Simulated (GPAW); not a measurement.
Planning a run of GPAW 26.7.0 on RbCl (Fm-3m). The input:

```python
import json
import numpy as np
from gpaw.mpi import world
from gpaw.response.g0w0 import G0W0

gw = G0W0('full.gpw',
    filename='gw',
    kpts=[0],
    bands=(6, 10),
    ecut=175,
    nbands=374,
    integrate_gamma='WS',
    ppa=True,
    E0=5.0)
gw.calculate()
res = {mode: {k: v for k, v in r.items() if k != 'sigma_eskwn'}
       for mode, r in gw.all_results.items()}

if world.rank == 0:
    with open('result.json', 'w') as f:
        json.dump(res, f, default=lambda x: x.tolist())
```

```sh
mpirun -n 4 gpaw python run.py
```

The stored states that it reads are on a 4×4×4 mesh. It takes space group Fm-3m (No. 225, cubic). The conventional cell has a = 6.579 Å, b = 6.579 Å, c = 6.579 Å, α = 90.00°, β = 90.00°, γ = 90.00°. Nearest to Rb lie 6 Cl at 3.29 Å. Cl has 6 Rb at 3.29 Å nearest. Farther neighbours and most contacts between anions are not listed.

Estimate wall time and host memory on 4 MPI ranks of Arm Neoverse V2, shared host.

It took 2.2 min; on shared hardware allow 65 s to 4.4 min. Peak host memory was 1.6 GiB.

The screening grows as filled bands × empty bands × pairs of k points, times the square of the screening basis for the matrix.

[Paths, hosts, dates, memory and timing lines, banners, echoed tables and standing remarks are left out of the program output.]

[Logs are printed without paths, hosts, clocks, repeated set-up lines and the standing remarks that a program may print on its own settings, such as how far it seeks lower states.]

[Runs of the session that timed out or met a known fault of the program may be left out.]

[Hosts, paths, dates, database ids (printed as entryN), source tags and the programs' standing remarks are cut or masked in the printed files.]
